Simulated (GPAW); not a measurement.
# How AgI (Iodargyrite) absorbs and reflects light, part 2 of 2

Aim: the dielectric function of AgI (Iodargyrite), and the optical constants that follow from it. The cell comes from an older database entry, whose edges can differ from later determinations, mostly by under a per cent.

GPAW 26.7.0; DFT, PBE, plane-wave PAW (GPAW data sets), scalar-relativistic, RPA, optical limit.

So far. Step 2 (Ground state): There is a gap, 1.37 eV on this mesh (points off the mesh can give less), so no carriers' term is needed.

The database entry behind the starting cell is an old determination (1935), so it need not match the best structure at ambient conditions.

### Step 4. Dielectric function, RPA (continued)

Some rows of df_x.csv (energy; Re and Im without local fields; Re and Im with them):

```text
0.000000, 5.479793, 0.000000, 4.867184, -0.000000
0.429336, 5.531901, 0.038847, 4.916737, 0.037100
0.878195, 5.732276, 0.115593, 5.109556, 0.112750
1.347938, 5.956392, 0.739322, 5.315775, 0.750564
1.840057, 6.306945, 0.877747, 5.632694, 0.879871
2.356191, 6.260663, 0.990269, 5.507748, 0.991686
2.898142, 6.178335, 1.442044, 5.314052, 1.420998
3.467895, 6.824694, 2.708408, 5.839232, 2.576898
4.067647, 5.811913, 3.728894, 4.717763, 3.524491
4.699832, 4.986128, 4.715996, 3.748015, 4.279544
5.367152, 5.450517, 4.603055, 3.649387, 3.697383
6.072622, 3.522787, 8.078899, 2.797053, 5.425388
6.819608, 1.515793, 7.130045, 1.643668, 4.368620
7.611886, -1.471957, 5.720745, 0.607098, 4.310224
8.453705, -1.517021, 2.938171, -0.624859, 2.967114
9.349861, -1.183237, 2.398445, -0.544563, 2.392739
10.305790, -0.675588, 1.821251, -0.210948, 1.722683
11.327680, -0.459415, 1.324356, -0.086780, 1.295375
12.422601, -0.119631, 0.963405, 0.082654, 0.898671
13.598673, 0.108426, 0.793045, 0.256240, 0.733103
```

Values under the direct gap are tails of Lorentzian lines. Im ε against photon energy; read off at these points:

```tsv
photon energy (eV)	E ∥ x	E ∥ z
0.000	0	0
0.250	0.0204	0.0224
0.500	0.0447	0.0491
0.750	0.0815	0.0885
1.000	0.162	0.170
1.250	0.497	0.472
1.500	0.583	0.772
1.750	0.609	0.844
2.000	1.14	2.02
2.250	1.01	0.780
2.500	1.45	0.960
2.624	1.87	1.63
2.750	1.66	1.98
3.000	1.45	1.64
3.250	2.17	2.04
3.500	2.66	2.42
3.750	3.39	3.87
4.000	3.66	3.88
4.250	3.79	4.17
4.500	4.06	4.84
4.700	4.28	4.90
4.750	4.18	4.95
4.934	3.79	6.24
5.000	3.65	5.84
5.250	3.60	2.92
5.500	3.84	3.23
5.750	4.33	3.80
6.000	5.21	5.15
6.073	5.43	5.55
6.250	4.91	6.05
6.500	4.61	4.22
6.750	4.36	4.26
7.000	4.58	4.47
7.250	4.42	4.87
7.500	4.23	4.21
7.750	4.25	4.18
8.000	3.98	4.02
8.250	3.43	3.50
8.500	2.82	2.74
8.750	2.56	2.57
9.000	2.74	2.89
9.250	2.51	2.67
9.500	2.10	2.39
9.750	1.78	1.94
10.000	1.78	1.64
10.250	1.75	1.73
10.500	1.66	1.73
10.750	1.46	1.41
11.000	1.33	1.14
11.250	1.31	1.16
11.500	1.27	1.09
11.750	1.10	1.02
12.000	0.974	0.943
12.250	0.939	0.939
12.500	0.874	0.893
12.750	0.857	0.882
13.000	0.830	0.873
13.250	0.826	0.814
13.500	0.768	0.714
13.750	0.702	0.746
```

The Re ε by photon energy:

```tsv
photon energy (eV)	E ∥ x	E ∥ z
0.0	4.87	5.07
0.5	4.94	5.15
1.0	5.21	5.44
1.5	5.06	5.39
2.0	5.31	5.08
2.5	5.81	5.93
3.0	5.60	5.51
3.5	5.84	6.14
4.0	4.65	4.95
4.5	4.31	4.56
5.0	3.32	1.87
5.5	3.72	3.71
6.0	3.26	3.77
6.5	1.82	1.22
7.0	1.50	1.55
7.5	0.802	0.387
8.0	-0.260	-0.213
8.5	-0.573	-0.515
9.0	-0.155	-0.105
9.5	-0.626	-0.701
10.0	-0.185	-0.385
10.5	-0.254	-0.349
11.0	-0.117	-0.246
11.5	-0.118	-0.118
12.0	-0.0240	0.0219
12.5	0.105	0.107
13.0	0.233	0.208
13.5	0.243	0.282
```

Values under the direct gap are tails of Lorentzian lines. The Im ε, E ∥ x by photon energy; read off at these points:

```tsv
photon energy (eV)	without local fields	with local fields
0.00	0	0
0.50	0.0468	0.0447
1.00	0.165	0.162
1.50	0.577	0.583
2.00	1.13	1.14
2.50	1.46	1.45
3.00	1.50	1.45
3.50	2.80	2.66
4.00	3.85	3.66
4.50	4.44	4.06
4.70	4.72	4.28
5.00	4.11	3.65
5.50	5.02	3.84
6.00	7.90	5.21
6.07	8.08	5.42
6.50	7.07	4.61
7.00	7.39	4.58
7.50	6.09	4.23
8.00	4.20	3.98
8.50	2.84	2.82
9.00	2.89	2.74
9.50	2.07	2.10
10.00	1.91	1.78
10.50	1.69	1.66
11.00	1.41	1.33
11.50	1.24	1.27
12.00	1.00	0.974
12.50	0.948	0.874
13.00	0.907	0.830
13.50	0.816	0.768
```

The loss function −Im 1/ε at q → 0 has structure finer than the step of the table below, so its rows give means over 0.5 eV, whole bins alone (the curve runs from 0 to 14.0 eV). Peaks (eV: height): E ∥ x 13.60: 1.22; E ∥ z 13.43: 1.24.

Values under the direct gap are tails of Lorentzian lines. Loss function −Im 1/ε at q → 0 against energy loss; means over each step:

```tsv
energy loss (eV)	E ∥ x	E ∥ z
0.5	0.00190	0.00191
1.0	0.00717	0.00662
1.5	0.0214	0.0227
2.0	0.0340	0.0473
2.5	0.0437	0.0333
3.0	0.0486	0.0490
3.5	0.0654	0.0558
4.0	0.0975	0.0909
4.5	0.118	0.108
5.0	0.145	0.170
5.5	0.136	0.155
6.0	0.146	0.132
6.5	0.192	0.201
7.0	0.202	0.198
7.5	0.228	0.227
8.0	0.254	0.250
8.5	0.339	0.342
9.0	0.375	0.358
9.5	0.451	0.395
10.0	0.554	0.548
10.5	0.600	0.561
11.0	0.730	0.791
11.5	0.801	0.912
12.0	1.01	1.04
12.5	1.11	1.08
13.0	1.12	1.08
13.5	1.18	1.18
```

The reflectivity at normal incidence has structure finer than the step of the table below, so its rows give means over 0.5 eV, whole bins alone (the curve runs from 0 to 14.0 eV). Peaks (eV: height): E ∥ x 3.85: 21.8, 6.12: 25.8, 8.39: 29.7, 9.48: 28.8; E ∥ z 1.88: 18.8, 3.81: 24.2, 4.98: 28.5, 6.28: 29.3, 8.27: 31.0, 9.62: 30.2, 10.74: 29.5.

Reflectivity at normal incidence against photon energy; means over each step:

```tsv
photon energy (eV)	E ∥ x (%)	E ∥ z (%)
0.5	14.4	15.1
1.0	15.3	16.1
1.5	15.6	16.7
2.0	16.4	16.6
2.5	17.2	17.5
3.0	17.6	18.0
3.5	20.0	20.9
4.0	20.7	22.3
4.5	20.8	23.2
5.0	19.1	24.2
5.5	19.8	17.2
6.0	24.0	24.1
6.5	23.3	24.5
7.0	24.2	24.1
7.5	25.4	26.8
8.0	28.6	29.0
8.5	27.8	27.9
9.0	24.9	25.0
9.5	27.3	29.3
10.0	22.2	25.7
10.5	22.5	25.3
11.0	20.5	24.2
11.5	19.9	19.6
12.0	17.9	16.3
12.5	14.3	13.6
13.0	11.8	12.2
13.5	10.8	10.1
```

Optical constants at common wavelengths, from n + ik = √ε:

```tsv
wavelength (nm)	n x	k x	R (%) x	1/α x	n z	k z	R (%) z	1/α z
1550	2.25	0.020	14.8	6.0 µm	2.30	0.022	15.5	5.7 µm
1064	2.32	0.069	15.8	1.2 µm	2.37	0.066	16.6	1.3 µm
800	2.27	0.112	15.1	568 nm	2.33	0.146	16.2	436 nm
532	2.34	0.209	16.4	202 nm	2.31	0.154	15.8	274 nm
450	2.29	0.360	16.4	99 nm	2.39	0.412	18.0	87 nm
365	2.46	0.492	19.4	59 nm	2.51	0.480	20.0	61 nm
193	1.86	1.225	23.1	13 nm	1.69	1.354	25.5	11 nm
```

Below the direct gap, k and the depth come from the tails of the Lorentzian lines, not from transitions.

Rows near the edge hang on the gap, which this functional as a rule makes too small, and phonon-assisted absorption is left out.

### Step 5. Summary of results

```json
{"electronic dielectric constant ε∞, mean over x, y and z (by symmetry where fewer were run) (RPA)": "4.93", "main peak of Im epsilon, first axis": "6.09 eV"}
```

**Reading.** At this level (PBE, RPA) AgI has a mean ε∞ = 4.93 and n = 2.25 at 1550 nm (E ∥ x), and Im ε peaks at 6.1 eV (E ∥ x). On the mesh the gap is 1.37 eV and the least direct gap 1.37 eV. Local fields change the static value along x from 5.48 to 4.87 (-11 %). Distinct maxima of Im ε, read by a parabola through the highest points, lie at 3.90 eV (4.0), 4.69 eV (4.3), 6.09 eV (5.4) and 7.08 eV (4.6) for E ∥ x. The static values by axis are 4.87 (x), 5.07 (z). Excitons and phonon-assisted transitions are missing; PBE gaps are as a rule too small, which pulls the onset down and ε∞ up. Spin-orbit coupling is left out although heavy atoms are present. The sum runs over mesh points, so small or evenly spaced maxima can still be ripples of the mesh. In this version of GPAW the matrix elements of the optical limit are incomplete, which can lower ε − 1 by up to a tenth where first-row anions or d states rule, and shift it by more in d metals.

Wall times of the underlying runs (GPAW, PBE, AgI, 4 atoms, cutoff 500 eV), all on 1 thread of Arm Neoverse V1, shared host:

| run | k-mesh | local-field cutoff | wall time |
| --- | --- | --- | --- |
| SCF | 6×6×3 | – | 30 s |
| states at fixed density | 9×9×4 | – | 13 min |
| dielectric function | 9×9×4 | 50 eV | 1.8 min |

Each time is that of one step. Some steps read the files of earlier runs, which need not all be listed here.

[Machine, clock and banner lines and Python warnings are left out of the logs.]

[Logs are printed without paths, hosts, clocks, repeated set-up lines and the standing remarks that a program may print on its own settings, such as how far it seeks lower states.]

[Hosts, paths, dates, database ids (printed as entryN), source tags and the programs' standing remarks are cut or masked in the printed files.]
